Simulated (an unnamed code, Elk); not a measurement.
**TiSe2 (model structure): what the settings do to the optical spectrum**

Aim: to see which settings the spectrum of TiSe2 (model structure) depends on. The structure is a model built here, which may or may not match a known phase. The cell is first relaxed with the unnamed code.

Calculated with Elk 11.2.3 (patched build); DFT, PBE, all-electron APW+lo, Dirac cores, scalar-relativistic bands, independent-particle optical response without local fields.

This is a report of a sequence of runs, with most program output left out.

## (1) Starting point

The cell holds 3 atoms: 2 Se and 1 Ti. Its edges and angles: a = 3.676 Å, b = 3.676 Å, c = 29.815 Å, α = 90.0°, β = 90.0°, γ = 120.0°. All S replaced by Se in a single layer of TiS2. Vacuum lies along c. The height across the vacuum is the one that the program set for its solve, not the one typed.

## (2) Relaxation

Spectra hang on bond lengths, so the cell is first brought to its minimum.

This step: DFT, PBE, plane-wave PAW, default files, scalar-relativistic, relaxation (unnamed code).

input.yaml

```yaml
crystal:
  lattice:
    - [3.6757282489, 2.9e-09, 0.0]
    - [-1.8378641269, 3.1832740395, 0.0]
    - [0.0, 0.0, 18.80316428]
  atoms:
    - { symbol: Se, position: [0.6666666667, 0.3333333333, 0.57997908] }
    - { symbol: Se, position: [0.3333333333, 0.6666666667, 0.42002092] }
    - { symbol: Ti, position: [0.0, 0.0, 0.50009908] }
  periodic: [true, true, false]
kpoints:
  mp_grid: { grid: [7, 7, 1] }
scf:
  occupations: { method: fermi_dirac, width: 0.05 }
hamiltonian:
  xc: pbe
output:
  forces: true
  stress: true
relax:
  f_tol: 0.02
  max_steps: 50
  cell: {}
```

The run is started by

```
dft run input.yaml --threads 4 --pin off --max-ram 8192MiB --backend cpu --events-out ev --progress --plain --runs-dir out
```

It took 11 s on 4 threads of Arm Neoverse V1, shared host; peak memory 0.57 GiB.

With the open boundary the program solves in a cell lengthened to 29.8 Å along the normal; volumes below are of that cell.

Relaxation path:

| step | energy less that of the first step (eV) | largest force component (eV/Å) | volume (Å³) |
| --- | --- | --- | --- |
| 1 | 0.0000 | 0.0959 | 348.87 |
| 2 | -0.0768 | 0.1292 | 327.53 |
| 3 | -0.0656 | 0.4163 | 321.69 |
| 4 | -0.0808 | 0.0135 | 324.43 |
| 5 | -0.0811 | 0.0022 | 323.08 |
| 6* | -0.0806 | 0.0021 | 323.08 |

Relaxation steps marked * repeat the geometry before them on a plane-wave basis chosen anew for their cell, so energy and pressure can jump there. Relaxation step 3 was tried and not accepted.

Forces are held to the 6 operations that the run works with; a distortion that breaks them can't arise in this run.

| cell as run | before | after | change |
| --- | --- | --- | --- |
| a (Å) | 3.676 | 3.537 | -3.8 % |
| b (Å) | 3.676 | 3.537 | -3.8 % |

The atoms that moved most (Å, along periodic axes as changes of fractional coordinates times the final cell, across vacuum about the mean position):

| atom | dx | dy | dz | length |
| --- | --- | --- | --- | --- |
| Se1 | 0.000 | 0.000 | 0.047 | 0.047 |
| Se2 | 0.000 | 0.000 | -0.046 | 0.046 |

The relaxed structure:

```cif
data_structure
_symmetry_space_group_name_H-M 'P 1'
_symmetry_Int_Tables_number 1
_cell_length_a 3.5373
_cell_length_b 3.5373
_cell_length_c 29.8154
_cell_angle_alpha 90.000
_cell_angle_beta 90.000
_cell_angle_gamma 120.000
_cell_volume 323.08
loop_
_atom_site_label
_atom_site_type_symbol
_atom_site_fract_x
_atom_site_fract_y
_atom_site_fract_z
_atom_site_occupancy
Se1 Se 0.66667 0.33333 0.36734 1
Se2 Se 0.33333 0.66667 0.26335 1
Ti3 Ti 0.00000 0.00000 0.31535 1
```

The relaxation ends with a largest force component of 0.0021 eV/Å.

## (3) Ground state

The self-consistent density comes first; it also tells whether there is a gap, which decides the occupations and the need for a Drude term.

This step: DFT, PBE, all-electron APW+lo, Dirac cores, scalar-relativistic bands, ground state (Elk 11.2.3 (patched build)).

The cell differs from the one that the last finished run ended in (c 29.815 → 18.803 Å).

elk.in

```
tasks
  0
  120

xctype
  20

nempty
  30

lorbcnd
  .true.

rgkmax
  7.0

swidth
  0.0018375

maxscl
  100

epsengy
  1e-05

sppath
  './'

avec
  6.684489819713 0.000000005210 0.000000000000
  -3.342244914368 5.788937992605 0.000000000000
  0.000000000000 0.000000000000 35.532830765546

atoms
  2
  'Se.in'
  2
  0.666666666667 0.333333333333 0.582450213500   0.000 0.000 0.000
  0.333333333333 0.666666666667 0.417549786500   0.000 0.000 0.000
  'Ti.in'
  1
  1.000000000000 1.000000000000 0.500000000000   0.000 0.000 0.000

ngridk
  18 18 1
```

The run is started by

```
OMP_NUM_THREADS=4 elk
```

Read-outs, printed or worked out from the files:

```
total energy           : -5714 Ha
Fermi energy           : -1.919 eV
DOS at the Fermi level : 0.8671 states/eV/cell
```

There are states at the Fermi level within the smearing, so the occupations stay smeared and the carriers get a Drude term.

## (4) Independent particles

The spectrum is a sum over vertical transitions between filled and empty bands at the fixed density, so many empty bands are needed.

This step: DFT, PBE, all-electron APW+lo, Dirac cores, scalar-relativistic bands, independent-particle optical response without local fields (Elk 11.2.3 (patched build)).

elk.in, as its differences from that of step 3:

```diff
@@ -1,4 +1,10 @@
 tasks
-  0
-  120
+  121
+
+optcomp
+  1 1
+  3 3
+
+intraband
+  .true.
 
@@ -17,9 +23,7 @@
 swidth
-  0.0018375
+  0.0073499
 
-maxscl
-  100
-
-epsengy
-  1e-05
+wplot
+  400 100 0
+  0.0 0.55124
```

The run is started by

```
OMP_NUM_THREADS=4 elk
```

Read-outs, printed or worked out from the files:

| Item | Value |
| --- | --- |
| strongest absorbance peak | 9.539 eV |
| peak absorbance | 13.12 % |

The absorbance of the free sheet, E ∥ x by photon energy; read off at these points:

| photon energy (eV) | absorbance of the free sheet, E ∥ x (%) |
| --- | --- |
| 0.50 | 3.51 |
| 1.00 | 7.99 |
| 1.16 | 9.72 |
| 1.50 | 8.37 |
| 2.00 | 4.36 |
| 2.50 | 5.73 |
| 3.00 | 6.75 |
| 3.50 | 12.0 |
| 3.64 | 12.9 |
| 4.00 | 11.5 |
| 4.50 | 11.4 |
| 5.00 | 9.43 |
| 5.50 | 7.27 |
| 6.00 | 5.00 |
| 6.50 | 4.04 |
| 7.00 | 5.08 |
| 7.50 | 7.45 |
| 8.00 | 8.62 |
| 8.50 | 9.89 |
| 9.00 | 11.4 |
| 9.50 | 13.1 |
| 10.00 | 12.7 |
| 10.50 | 10.5 |
| 11.00 | 9.77 |
| 11.50 | 9.09 |
| 12.00 | 8.87 |
| 12.50 | 7.66 |
| 13.00 | 6.68 |
| 13.50 | 6.88 |
| 14.00 | 6.07 |
| 14.50 | 5.41 |

## (5) Loss at finite momentum

The inverse dielectric function at finite momentum is what electrons and inelastic X-rays measure.

This step: DFT, PBE, all-electron APW+lo, Dirac cores, scalar-relativistic bands, RPA, finite momentum transfer (Elk 11.2.3 (patched build)).

elk.in, as its differences from that of step 4:

```diff
@@ -1,10 +1,12 @@
 tasks
-  121
+  320
 
-optcomp
-  1 1
-  3 3
+fxctype
+  1
 
-intraband
-  .true.
+gmaxrf
+  2.2
+
+vecql
+  0.222222222222 0.000000000000 0.000000000000
 
@@ -27,3 +29,3 @@
   400 100 0
-  0.0 0.55124
+  0.0 1.10248
```

The run is started by

```
OMP_NUM_THREADS=4 elk
```

The run was cut off at its time limit.

## (6) Summary of results

| Property | Result |
| --- | --- |
| strongest absorbance peak | 9.54 eV |
| peak absorbance | 13.1 % |

**Reading.** In the base run the highest peak of the absorbance, the carriers’ rise at the lowest energies apart, is 13.1 % of normally incident light, at 9.54 eV (E ∥ x, up to 15 eV). The carriers' damping of 0.2 eV is typed, not computed; it shapes the response at the lowest energies. The run has no spin polarisation; magnetic order or correlation, untested here, could change the spectrum. The sum runs over mesh points, so small or evenly spaced maxima can still be ripples of the mesh. In the base run the cell is 18.8 Å high, and the in-plane polarisability is (ε − 1) times that height over 4π; a run in another cell uses its own height. Besides steps told in other documents, this task had 1 step that ran out of time; those not told in a step above aren't shown.

[Machine, clock and banner lines and Python warnings are left out of the logs.]

[Logs are printed without paths, hosts, clocks, repeated set-up lines and the standing remarks that a program may print on its own settings, such as how far it seeks lower states.]

[Hosts, paths, dates, database ids (printed as entryN), source tags and the programs' standing remarks are cut or masked in the printed files.]
